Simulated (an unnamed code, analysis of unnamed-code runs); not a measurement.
# Preparing CaZnF4 (I4_1/a) as a host crystal, part 3 of 3

Aim: the runs on the perfect crystal CaZnF4 (I4_1/a) that a defect calculation needs first.

unnamed code; plane-wave PAW DFT, LDA; relaxation of the host's cell and atoms (the session's first sound run).

So far: The starting structure; Host cell relaxation; Primitive cell on a dense mesh; Self-consistent run; Defect free supercell relaxed from its symmetric sites.

### 6. Defect free supercell relaxed from displaced atoms

This step: plane-wave PAW DFT, LDA; relaxation of the defect-free supercell from random displacements, a test of the host's stability (unnamed code).

Input file pristine.rattled/input.yaml:

```yaml
crystal:
  lattice:
    - [5.154590531, 5.154590531, 0.0]
    - [-5.154590531, 5.154590531, 0.0]
    - [0.0, 0.0, 10.7402745465]
  atoms:
    - { symbol: Ca, position: [0.25, 0.25, 0.25] }
    - { symbol: Ca, position: [0.25, 0.75, 0.75] }
    - { symbol: Ca, position: [0.75, 0.25, 0.75] }
    - { symbol: Ca, position: [0.75, 0.75, 0.25] }
    - { symbol: Ca, position: [0.0, 0.0, 0.0] }
    - { symbol: Ca, position: [0.0, 0.5, 0.5] }
    - { symbol: Ca, position: [0.5, 0.0, 0.5] }
    - { symbol: Ca, position: [0.5, 0.5, 0.0] }
    - { symbol: Zn, position: [0.25, 0.25, 0.75] }
    - { symbol: Zn, position: [0.25, 0.75, 0.25] }
    - { symbol: Zn, position: [0.75, 0.25, 0.25] }
    - { symbol: Zn, position: [0.75, 0.75, 0.75] }
    - { symbol: Zn, position: [0.0, 0.0, 0.5] }
    - { symbol: Zn, position: [0.0, 0.5, 0.0] }
    - { symbol: Zn, position: [0.5, 0.0, 0.0] }
    - { symbol: Zn, position: [0.5, 0.5, 0.5] }
    - { symbol: F, position: [0.4707113079, 0.2128416103, 0.6584924318] }
    - { symbol: F, position: [0.4707113079, 0.7128416103, 0.1584924318] }
    - { symbol: F, position: [0.9707113079, 0.2128416103, 0.1584924318] }
    - { symbol: F, position: [0.9707113079, 0.7128416103, 0.6584924318] }
    - { symbol: F, position: [0.0371583897, 0.2207113079, 0.4084924318] }
    - { symbol: F, position: [0.0371583897, 0.7207113079, 0.9084924318] }
    - { symbol: F, position: [0.5371583897, 0.2207113079, 0.9084924318] }
    - { symbol: F, position: [0.5371583897, 0.7207113079, 0.4084924318] }
    - { symbol: F, position: [0.4628416103, 0.2792886921, 0.4084924318] }
    - { symbol: F, position: [0.4628416103, 0.7792886921, 0.9084924318] }
    - { symbol: F, position: [0.9628416103, 0.2792886921, 0.9084924318] }
    - { symbol: F, position: [0.9628416103, 0.7792886921, 0.4084924318] }
    - { symbol: F, position: [0.0292886921, 0.2871583897, 0.6584924318] }
    - { symbol: F, position: [0.0292886921, 0.7871583897, 0.1584924318] }
    - { symbol: F, position: [0.5292886921, 0.2871583897, 0.1584924318] }
    - { symbol: F, position: [0.5292886921, 0.7871583897, 0.6584924318] }
    - { symbol: F, position: [0.2207113079, 0.4628416103, 0.0915075682] }
    - { symbol: F, position: [0.2207113079, 0.9628416103, 0.5915075682] }
    - { symbol: F, position: [0.7207113079, 0.4628416103, 0.5915075682] }
    - { symbol: F, position: [0.7207113079, 0.9628416103, 0.0915075682] }
    - { symbol: F, position: [0.2871583897, 0.4707113079, 0.8415075682] }
    - { symbol: F, position: [0.2871583897, 0.9707113079, 0.3415075682] }
    - { symbol: F, position: [0.7871583897, 0.4707113079, 0.3415075682] }
    - { symbol: F, position: [0.7871583897, 0.9707113079, 0.8415075682] }
    - { symbol: F, position: [0.2128416103, 0.0292886921, 0.8415075682] }
    - { symbol: F, position: [0.2128416103, 0.5292886921, 0.3415075682] }
    - { symbol: F, position: [0.7128416103, 0.0292886921, 0.3415075682] }
    - { symbol: F, position: [0.7128416103, 0.5292886921, 0.8415075682] }
    - { symbol: F, position: [0.2792886921, 0.0371583897, 0.0915075682] }
    - { symbol: F, position: [0.2792886921, 0.5371583897, 0.5915075682] }
    - { symbol: F, position: [0.7792886921, 0.0371583897, 0.5915075682] }
    - { symbol: F, position: [0.7792886921, 0.5371583897, 0.0915075682] }
basis:
  ecutwfc: 420
  xc_grid: 2
hamiltonian:
  xc: lda
kpoints:
  mp_grid: { grid: [1, 1, 1] }
scf:
  occupations: { method: fermi_dirac, width: 0.01 }
  max_iter: 80
output:
  forces: true
relax:
  f_tol: 0.01
  max_steps: 120
  random_displacement: { amplitude: 0.08, seed: 57 }
checkpoint:
  write: "../pristine.rattled.run"
  compress: false
  write_wavefunctions: false
  write_every: 100000
```

The run is started by

```sh
$ dft run input.yaml --threads 4 --pin off --max-ram 7536MiB --backend cpu --events-out ev --progress --plain --runs-dir out
```

Numbers of over 12 decimals in the logs are rounded to 6 here.

Output:

```text
[...]
Crystal: 48 atoms, lattice volume = 570.734 Å³
Basis set: ecut = 420 eV, 11163 PW (Γ), exchange–correlation on 100×100×144 points (8 copies of the dense FFT grid, shifted against one another)
Bands: 248, of which v1, the nominal top of the filled ones, is band 200 counted from 1 (199 counted from 0)
Symmetry: 1 space group operations
k-points: 1
[...]
SCF iter   1: F=—  HF=-65612.709432 eV  |F-HF|=—  |Δ(HF+E_count)|=         —  Δρ=2.21e-2  dr2=1.92e0  ethr=1.77e-3  ⟨swp⟩=6.0  Hψ=1005  notcnv=0  defer=37
[...]
SCF iter   8: F=-65612.140207 eV  HF=-65612.140207 eV  |F-HF|=2.49e-7  |Δ(HF+E_count)|=   1.98e-6  Δρ=7.89e-6  dr2=3.38e-7  ethr=6.25e-10  ⟨swp⟩=4.0  Hψ=780  notcnv=0
SCF 1 converged in 8 iterations: F = -65612.140207 eV  dr2 = 3.38e-7
[...]
relax step   1: F+E_penalty+E_count = -65612.14020686 eV  Δ(F+E_penalty+E_count) = +0.000e0 eV  max|allowed force component| = 1.703e0 eV/Å  Δτ_max = 0.0000 Å  (8 SCF iters, dr2 threshold 2.50e-6 eV, accepted)
[...]
relax step   2: F+E_penalty+E_count = -65613.14443170 eV  Δ(F+E_penalty+E_count) = -1.004e0 eV  max|allowed force component| = 8.811e-1 eV/Å  Δτ_max = 0.0780 Å  (7 SCF iters, dr2 threshold 1.00e-4 eV, accepted)
relax step   3: F+E_penalty+E_count = -65613.52086732 eV  Δ(F+E_penalty+E_count) = -3.764e-1 eV  max|allowed force component| = 1.442e-2 eV/Å  Δτ_max = 0.0875 Å  (7 SCF iters, dr2 threshold 4.85e-5 eV, accepted)
relax step   4: F+E_penalty+E_count = -65613.52086954 eV  Δ(F+E_penalty+E_count) = -2.219e-6 eV  max|allowed force component| = 1.486e-2 eV/Å  Δτ_max = 0.0000 Å  (4 SCF iters, accepted)
SCF iter   1: F=—  HF=-65613.524563 eV  |F-HF|=—  |Δ(HF+E_count)|=         —  Δρ=1.48e-3  dr2=5.36e-3  ethr=3.17e-5  ⟨swp⟩=3.0  Hψ=437  notcnv=0  defer=41
[...]
SCF iter   7: F=-65613.521428 eV  HF=-65613.521428 eV  |F-HF|=5.62e-8  |Δ(HF+E_count)|=   7.32e-8  Δρ=3.07e-6  dr2=4.94e-8  ethr=2.50e-11  ⟨swp⟩=4.0  Hψ=787  notcnv=0
SCF 5 converged in 7 iterations: F = -65613.521428 eV  dr2 = 4.94e-8
relax step   5: F+E_penalty+E_count = -65613.52142817 eV  Δ(F+E_penalty+E_count) = -5.586e-4 eV  max|allowed force component| = 1.096e-3 eV/Å  Δτ_max = 0.0103 Å  (7 SCF iters, accepted)
SCF converged after 7 iterations
Free energy (F): -65613.521428 eV
[...]
Internal energy: -65613.521428 eV  (E = F + TS)
E sigma→0 (E₀):  -65613.521428 eV
Fermi energy:    6.208043 eV
[...]
--- Forces (eV/Å), atoms counted from 1 ---
  atom   1  Ca    -0.00006150     0.00011635    -0.00004762
  atom   2  Ca     0.00017157     0.00003322    -0.00051288
  atom   3  Ca     0.00034071     0.00046703     0.00028837
  atom   4  Ca    -0.00017418    -0.00027998     0.00012678
  atom   5  Ca    -0.00012541    -0.00007011     0.00043391
  atom   6  Ca    -0.00019889    -0.00011344    -0.00051332
  atom   7  Ca     0.00023658     0.00028561    -0.00044447
  atom   8  Ca     0.00033984     0.00012389     0.00031586
  atom   9  Zn     0.00029462     0.00024796     0.00011503
  atom  10  Zn    -0.00021051     0.00029900    -0.00041759
  atom  11  Zn    -0.00055708    -0.00024733    -0.00026033
  atom  12  Zn     0.00049287     0.00017600     0.00061004
  atom  13  Zn     0.00072261    -0.00018475    -0.00026564
  atom  14  Zn    -0.00038694     0.00023683     0.00034513
  atom  15  Zn    -0.00018667    -0.00049791     0.00037702
  atom  16  Zn     0.00010058     0.00060792     0.00004310
  atom  17  F     -0.00009488     0.00063059    -0.00051844
  atom  18  F      0.00041534    -0.00013978    -0.00029873
  atom  19  F      0.00043644    -0.00086232     0.00058007
  atom  20  F     -0.00033044     0.00057891    -0.00000369
  atom  21  F     -0.00009549     0.00036076    -0.00000075
  atom  22  F      0.00053191     0.00019153    -0.00007549
  atom  23  F      0.00031710    -0.00011448    -0.00023336
  atom  24  F     -0.00062930    -0.00012819    -0.00022352
  atom  25  F     -0.00031408     0.00063682    -0.00048257
  atom  26  F      0.00014099    -0.00025495    -0.00027218
  atom  27  F     -0.00010855    -0.00046952     0.00109641
  atom  28  F     -0.00052429    -0.00008112     0.00013002
  atom  29  F      0.00005145     0.00052870     0.00064068
  atom  30  F      0.00030114    -0.00080570     0.00007853
  atom  31  F      0.00066236    -0.00079419    -0.00032690
  atom  32  F      0.00018081     0.00007751    -0.00010602
  atom  33  F      0.00015110    -0.00048486    -0.00016425
  atom  34  F     -0.00021224     0.00068588     0.00057971
  atom  35  F      0.00030883     0.00035438     0.00021093
  atom  36  F      0.00049551    -0.00036746    -0.00067436
  atom  37  F      0.00001772     0.00015910    -0.00050790
  atom  38  F     -0.00028164    -0.00042536     0.00040962
  atom  39  F     -0.00044362    -0.00039899     0.00036720
  atom  40  F      0.00002994     0.00073873    -0.00052805
  atom  41  F     -0.00028912     0.00050474    -0.00008224
  atom  42  F     -0.00089140    -0.00053255    -0.00046793
  atom  43  F     -0.00016011    -0.00051163    -0.00048256
  atom  44  F     -0.00017232     0.00013564     0.00002180
  atom  45  F      0.00051607    -0.00030730     0.00047287
  atom  46  F     -0.00050486     0.00051502    -0.00004763
  atom  47  F     -0.00057052     0.00040191     0.00003804
  atom  48  F      0.00033880    -0.00072336     0.00069643
  max |Σ_I F_I| component: 2.99e-4 eV/Å
--- Relaxed structure (5 steps of the walk, 5 accepted, 0 SCFs on fresh bases) ---
  F+E_penalty+E_count = -65613.52142817 eV   max|allowed force component| = 1.096e-3 eV/Å
  atoms:
    - { symbol: Ca, position: [0.251081, 0.249760, 0.250945] }
    - { symbol: Ca, position: [0.250392, 0.749559, 0.750972] }
    - { symbol: Ca, position: [0.750365, 0.249563, 0.750944] }
    - { symbol: Ca, position: [0.751081, 0.749775, 0.250961] }
    - { symbol: Ca, position: [0.000917, -4.265989480222099e-5, 0.000938] }
    - { symbol: Ca, position: [0.000555, 0.499376, 0.500954] }
    - { symbol: Ca, position: [0.500536, -0.000645, 0.500977] }
    - { symbol: Ca, position: [0.500914, 0.499981, 0.000972] }
    - { symbol: Zn, position: [0.250350, 0.249999, 0.750952] }
    - { symbol: Zn, position: [0.251011, 0.749307, 0.250970] }
    - { symbol: Zn, position: [0.751091, 0.249302, 0.250952] }
    - { symbol: Zn, position: [0.750418, 0.749983, 0.750939] }
    - { symbol: Zn, position: [0.000251, -0.000270, 0.500943] }
    - { symbol: Zn, position: [0.001188, 0.499568, 0.000924] }
    - { symbol: Zn, position: [0.501211, -0.000368, 0.000944] }
    - { symbol: Zn, position: [0.500236, 0.499673, 0.500940] }
    - { symbol: F, position: [0.471307, 0.212811, 0.659432] }
    - { symbol: F, position: [0.472018, 0.714785, 0.158934] }
    - { symbol: F, position: [0.972029, 0.214886, 0.158817] }
    - { symbol: F, position: [0.971344, 0.712810, 0.659398] }
    - { symbol: F, position: [0.036771, 0.220376, 0.408980] }
    - { symbol: F, position: [0.036421, 0.720839, 0.909279] }
    - { symbol: F, position: [0.536499, 0.220882, 0.909315] }
    - { symbol: F, position: [0.536899, 0.720376, 0.409076] }
    - { symbol: F, position: [0.465030, 0.278428, 0.409303] }
    - { symbol: F, position: [0.464683, 0.778941, 0.909051] }
    - { symbol: F, position: [0.964804, 0.278937, 0.908919] }
    - { symbol: F, position: [0.965149, 0.778481, 0.409249] }
    - { symbol: F, position: [0.029417, 0.284529, 0.658839] }
    - { symbol: F, position: [0.030132, 0.786601, 0.159411] }
    - { symbol: F, position: [0.530142, 0.286615, 0.159453] }
    - { symbol: F, position: [0.529414, 0.784633, 0.658945] }
    - { symbol: F, position: [0.221909, 0.465023, 0.093239] }
    - { symbol: F, position: [0.221404, 0.962631, 0.592293] }
    - { symbol: F, position: [0.721405, 0.462688, 0.592310] }
    - { symbol: F, position: [0.721913, 0.965048, 0.093272] }
    - { symbol: F, position: [0.285969, 0.470579, 0.843178] }
    - { symbol: F, position: [0.287328, 0.970621, 0.342335] }
    - { symbol: F, position: [0.787317, 0.470622, 0.342335] }
    - { symbol: F, position: [0.785913, 0.970575, 0.843188] }
    - { symbol: F, position: [0.214262, 0.028684, 0.842362] }
    - { symbol: F, position: [0.215647, 0.528713, 0.343219] }
    - { symbol: F, position: [0.715597, 0.028745, 0.343212] }
    - { symbol: F, position: [0.714253, 0.528698, 0.842367] }
    - { symbol: F, position: [0.280038, 0.036763, 0.092271] }
    - { symbol: F, position: [0.279543, 0.534362, 0.593246] }
    - { symbol: F, position: [0.779540, 0.034347, 0.593236] }
    - { symbol: F, position: [0.780053, 0.536776, 0.092266] }
```

Elapsed: 8.1 s, on 4 threads of Intel Xeon Platinum 8488C (Sapphire Rapids), shared host; peak memory 0.84 GiB; 28 s of CPU time.

Relaxation path:

| step | energy less that of the first step (eV) | largest force component (eV/Å) |
| --- | --- | --- |
| 1 | 0.0000 | 1.7035 |
| 2 | -1.0042 | 0.8811 |
| 3 | -1.3807 | 0.0144 |
| 4 | -1.3807 | 0.0149 |
| 5 | -1.3812 | 0.0011 |

The atoms that moved most (Å, from the sites as typed, ahead of the random displacement, the mean shift of all atoms taken out):

| atom | dx | dy | dz | length |
| --- | --- | --- | --- | --- |
| F36 | -0.011 | 0.015 | 0.009 | 0.021 |
| F33 | -0.011 | 0.015 | 0.008 | 0.020 |
| F47 | 0.010 | -0.015 | 0.008 | 0.020 |
| F46 | 0.010 | -0.015 | 0.008 | 0.020 |
| F19 | -0.009 | 0.015 | -0.007 | 0.019 |
| F29 | 0.009 | -0.015 | -0.007 | 0.019 |
| F18 | -0.009 | 0.015 | -0.006 | 0.018 |
| F32 | 0.008 | -0.015 | -0.005 | 0.018 |

The relaxation ends 29 meV an atom lower than the displaced start, with a largest force component of 0.0011 eV/Å.

### 7. Summary of results

```json
{
  "primitive cell vectors, lengths": "6.490, 6.490, 6.490 Å",
  "supercell relaxed in its symmetry less the displaced and relaxed one": "0.000 eV",
  "energy an atom at the zone centre alone less that on the dense mesh": "0.003 eV"
}
```

What this shows: Step 2: From the first step to the last the energy fell by 0.166 eV, across changes of basis, and the largest move was 0.031 Å (F6 and 7 other atoms alike). Step 6: The energy fell by 1.381 eV from the randomly displaced start; against the sites as typed, F36 ends farthest off, by 0.02 Å, once the mean shift is taken out. The displaced cell ends within 0.01 eV of the symmetric one relaxed in its symmetry, so no lower structure shows in this supercell. All at zero temperature.

[Logs are printed without paths, hosts, clocks, repeated set-up lines and the standing remarks that a program may print on its own settings, such as how far it seeks lower states.]

[Hosts, paths, dates, database ids (printed as entryN), source tags and the programs' standing remarks are cut or masked in the printed files.]

[Runs of the host that timed out are not shown.]

[For some hosts the program warned that the k-mesh of the response run may be too coarse for force constants and the static dielectric constant; such warnings are not always shown.]
